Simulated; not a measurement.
**Preparing Be2C (Fm-3m) as a host crystal**

Aim: the runs on the perfect crystal Be2C (Fm-3m) that a defect calculation needs first.

Main program and level: unnamed code; plane-wave PAW DFT, LDA; relaxation of the host's cell and atoms; PAW set soft_1, in the first sound run; inputs show where later runs differ.

Report form: the programs' logs are mostly left out.

## (1) Starting point

It takes space group Fm-3m (No. 225, cubic). The conventional cell has a = 4.325 Å, b = 4.325 Å, c = 4.325 Å, α = 90.00°, β = 90.00°, γ = 90.00°. Nearest to Be lie 4 C at 1.87 Å. C has 8 Be at 1.87 Å nearest. Farther neighbours are not listed.

## (2) Host cell relaxation

Cell and atoms are relaxed together, until forces and stress fall under their thresholds.

The input, cell/input.yaml:

```yaml
crystal:
  lattice:
    - [0.0, 2.162256, 2.162256]
    - [2.162256, 0.0, 2.162256]
    - [2.162256, 2.162256, 0.0]
  atoms:
    - { symbol: Be, position: [0.75, 0.75, 0.75] }
    - { symbol: Be, position: [0.25, 0.25, 0.25] }
    - { symbol: C, position: [0.0, 0.0, 0.0] }
basis:
  ecutwfc: 420
  xc_grid: 2
hamiltonian:
  xc: lda
  pseudopotentials: { kind: paw, paw: { folder: soft_1 }, xc_functional: pbe }
kpoints:
  mp_grid: { grid: [11, 11, 11] }
scf:
  occupations: { method: fixed }
  max_iter: 100
relax:
  f_tol: 0.005
  max_steps: 60
  cell: {}
output:
  forces: true
  stress: true
checkpoint:
  write: "../cell.run"
  compress: false
  write_wavefunctions: false
  write_every: 100000
```

The run is started by

```
dft run input.yaml --threads 4 --pin off --max-ram 15073MiB --backend cpu --events-out ev --progress --plain --runs-dir out
```

Run time: 2.1 s. Hardware: 4 threads of Arm Neoverse V2, shared host; peak memory 0.26 GiB.

Relaxation path:

```csv
step,energy less that of the first step (eV),largest force component (eV/Å),pressure (GPa),volume (Å³)
1,0.0000,0.0000,-8.03,20.22
2,-0.0146,0.0000,-4.51,19.86
3,-0.0212,0.0000,0.23,19.42
4,-0.0211,0.0000,-0.01,19.44
5,-0.0203,0.0000,-0.08,19.44
6,-0.0203,0.0000,0.00,19.43
7*,-0.0203,0.0000,0.00,19.43
```

Relaxation steps marked * repeat the geometry before them on a plane-wave basis chosen anew for their cell, so energy and pressure can jump there. The log counts 2 steps on a newly chosen plane-wave basis, not all of them marked here; energy and pressure can jump at such steps.

Forces are held to the 48 operations that the run works with; a distortion that breaks them can't arise in this run.

| conventional cell, symmetrised | before | after | change |
| --- | --- | --- | --- |
| a (Å) | 4.325 | 4.268 | -1.3 % |
| b (Å) | 4.325 | 4.268 | -1.3 % |
| c (Å) | 4.325 | 4.268 | -1.3 % |
| volume (Å³/atom) | 6.74 | 6.48 | -3.9 % |

The relaxed structure:

```
Be C
1.0
     0.00000    2.13386    2.13386
     2.13386    0.00000    2.13386
     2.13386    2.13386    0.00000
Be C
2 1
Direct
  0.75000 0.75000 0.75000
  0.25000 0.25000 0.25000
  0.00000 0.00000 0.00000
```

Numbers from this step:

```yaml
pressure: -4.16e-4 GPa
```

The relaxation ends with a pressure of 0.00 GPa.

## (3) Dielectric tensors of the host

The response to a uniform electric field gives the electronic dielectric tensor.

This step: plane-wave PAW DFPT, PBEsol; dielectric tensors, Born charges and zone-centre modes of the host; PAW set soft_1.

The input, eps/input.yaml:

```yaml
crystal:
  lattice:
    - [0.0, 2.13386034, 2.13386034]
    - [2.13386034, 0.0, 2.13386034]
    - [2.13386034, 2.13386034, 0.0]
  atoms:
    - { symbol: Be, position: [0.75, 0.75, 0.75] }
    - { symbol: Be, position: [0.25, 0.25, 0.25] }
    - { symbol: C, position: [0.0, 0.0, 0.0] }
basis:
  ecutwfc: 420
hamiltonian:
  xc: pbesol
  pseudopotentials: { kind: paw, paw: { folder: soft_1 }, xc_functional: pbe }
kpoints:
  mp_grid: { grid: [10, 10, 10] }
scf:
  occupations: { method: fixed }
  max_iter: 100
phonons:
  method: dfpt
  dielectric: true
  rigid_motions: translations
```

Elapsed: 5.9 s, on 4 threads; peak memory 0.42 GiB; 21 s of CPU time.

Electronic dielectric tensor:

```
6.91 0.00 0.00
0.00 6.91 0.00
0.00 0.00 6.91
```

Static dielectric tensor:

```
13.69  0.00  0.00
 0.00 13.69  0.00
 0.00  0.00 13.69
```

The electronic dielectric tensor is isotropic, 6.91. The static dielectric tensor is isotropic, 13.69.

## (4) Primitive cell on a dense mesh

A dense mesh gives the host's converged energy, against which the supercell's sampling is tested.

This step: plane-wave PAW DFT, LDA; single point of the host's primitive cell on a dense mesh; PAW set soft_1.

The input, dense/input.yaml:

```yaml
crystal:
  lattice:
    - [0.0, 2.13386034, 2.13386034]
    - [2.13386034, 0.0, 2.13386034]
    - [2.13386034, 2.13386034, 0.0]
  atoms:
    - { symbol: Be, position: [0.75, 0.75, 0.75] }
    - { symbol: Be, position: [0.25, 0.25, 0.25] }
    - { symbol: C, position: [0.0, 0.0, 0.0] }
basis:
  ecutwfc: 420
  xc_grid: 2
hamiltonian:
  xc: lda
  pseudopotentials: { kind: paw, paw: { folder: soft_1 }, xc_functional: pbe }
kpoints:
  mp_grid: { grid: [11, 11, 11] }
scf:
  occupations: { method: fermi_dirac, width: 0.01 }
  max_iter: 80
```

It took 0.32 s on 4 threads; peak memory 0.23 GiB; 0.82 s of CPU time.

## (5) Self-consistent run

This step: plane-wave PAW DFT, LDA; single point of the defect-free supercell, a test of its k-points; PAW set soft_1.

System of this step: Be2C (Fm-3m). It takes space group Fm-3m (No. 225, cubic). Conventional cell: a = 4.268 Å, b = 4.268 Å, c = 4.268 Å, α = 90.00°, β = 90.00°, γ = 90.00°. Be has 4 C at 1.85 Å nearest. Nearest to C lie 8 Be at 1.85 Å. Farther neighbours are not listed.

The input, pristine.sampling/input.yaml:

```yaml
crystal:
  lattice:
    - [0.0, 4.26772068, 4.26772068]
    - [4.26772068, 0.0, 4.26772068]
    - [6.40158102, 6.40158102, 0.0]
  atoms:
    - { symbol: Be, position: [0.375, 0.375, 0.25] }
    - { symbol: Be, position: [0.125, 0.125, 0.0833333333] }
    - { symbol: C, position: [0.0, 0.0, 0.0] }
    - { symbol: Be, position: [0.375, 0.375, 0.5833333333] }
    - { symbol: Be, position: [0.125, 0.125, 0.4166666667] }
    - { symbol: C, position: [0.0, 0.0, 0.3333333333] }
    - { symbol: Be, position: [0.375, 0.375, 0.9166666667] }
    - { symbol: Be, position: [0.125, 0.125, 0.75] }
[... 24 atom lines left out ...]
    - { symbol: C, position: [0.5, 0.5, 0.3333333333] }
    - { symbol: Be, position: [0.875, 0.875, 0.9166666667] }
    - { symbol: Be, position: [0.625, 0.625, 0.75] }
    - { symbol: C, position: [0.5, 0.5, 0.6666666667] }
basis:
  ecutwfc: 420
  xc_grid: 2
hamiltonian:
  xc: lda
  pseudopotentials: { kind: paw, paw: { folder: soft_1 }, xc_functional: pbe }
kpoints:
  mp_grid: { grid: [1, 1, 1], shift: [0.25, 0.25, 0.25] }
scf:
  occupations: { method: fermi_dirac, width: 0.01 }
  max_iter: 80
```

Wall time 0.61 s (4 threads); peak memory 0.39 GiB.

Numbers from this step:

- energy over dense mesh: 0.1247 eV/atom

## (6) Defect free supercell relaxed from its symmetric sites

This cell, the one that will hold the defects, is built from the relaxed host. Its coarser k-points can move the atoms a little, so it is relaxed from the symmetric sites, as the reference for the test of stability.

This step: plane-wave PAW DFT, LDA; relaxation of the defect-free supercell from its symmetric sites; PAW set soft_1.

pristine.symmetric/input.yaml, as its differences from pristine.sampling/input.yaml of step 5:

```diff
@@ -49,3 +49,3 @@
 kpoints:
-  mp_grid: { grid: [1, 1, 1], shift: [0.25, 0.25, 0.25] }
+  mp_grid: { grid: [2, 2, 2], shift: [0.5, 0.5, 0.5] }
 scf:
@@ -53 +53,12 @@
   max_iter: 80
+output:
+  forces: true
+relax:
+  f_tol: 0.01
+  max_steps: 60
+  escape_saddle: false
+checkpoint:
+  write: "../pristine.symmetric.run"
+  compress: false
+  write_wavefunctions: false
+  write_every: 100000
```

Wall time 2.3 s (4 threads); peak memory 0.62 GiB.

No atom moved by 0.005 Å in the relaxation.

## (7) Defect free supercell relaxed from displaced atoms

This step: plane-wave PAW DFT, LDA; relaxation of the defect-free supercell from random displacements, a test of the host's stability; PAW set soft_1.

pristine.rattled/input.yaml, as its differences from pristine.symmetric/input.yaml of step 6:

```diff
@@ -57,6 +57,6 @@
   f_tol: 0.01
-  max_steps: 60
-  escape_saddle: false
+  max_steps: 120
+  random_displacement: { amplitude: 0.08, seed: 7177 }
 checkpoint:
-  write: "../pristine.symmetric.run"
+  write: "../pristine.rattled.run"
   compress: false
```

The job ended after 9.2 s (4 threads; peak memory 0.62 GiB).

The steps of the relaxation:

```csv
step,energy less that of the first step (eV),largest force component (eV/Å)
1,0.0000,1.7919
2,-1.0959,1.0209
3,-1.7225,0.0194
4,-1.7225,0.0194
5,-1.7220,0.0341
6,-1.7228,0.0045
```

Relaxation step 5 was tried and not accepted.

The relaxation ends 48 meV an atom lower than the displaced start, with a largest force component of 0.0045 eV/Å.

## (8) Summary of results

```json
{"primitive cell vectors, lengths": "3.018, 3.018, 3.018 Å", "electronic dielectric constant": "6.91", "static dielectric constant": "13.69", "gap on the k-mesh of the response run (PBEsol)": "1.09 eV", "supercell relaxed in its symmetry less the displaced and relaxed one": "0.000 eV", "energy an atom at one point at (¼, ¼, ¼) less that on the dense mesh": "0.125 eV"}
```

In words: Step 7: The energy fell by 1.723 eV from the randomly displaced start; the atoms end within 0.005 Å of the sites as typed, once the mean shift is taken out. The displaced cell ends within 0.01 eV of the symmetric one relaxed in its symmetry, so no lower structure shows in this supercell. The k-mesh can miss the band edges, so this gap is an upper bound at this level. All at zero temperature.

[Logs are printed without paths, hosts, clocks, repeated set-up lines and the standing remarks that a program may print on its own settings, such as how far it seeks lower states.]

[Hosts, paths, dates, database ids (printed as entryN), source tags and the programs' standing remarks are cut or masked in the printed files.]

[Runs of the host that timed out are not shown.]

[For some hosts the program warned that the k-mesh of the response run may be too coarse for force constants and the static dielectric constant; such warnings are not always shown.]
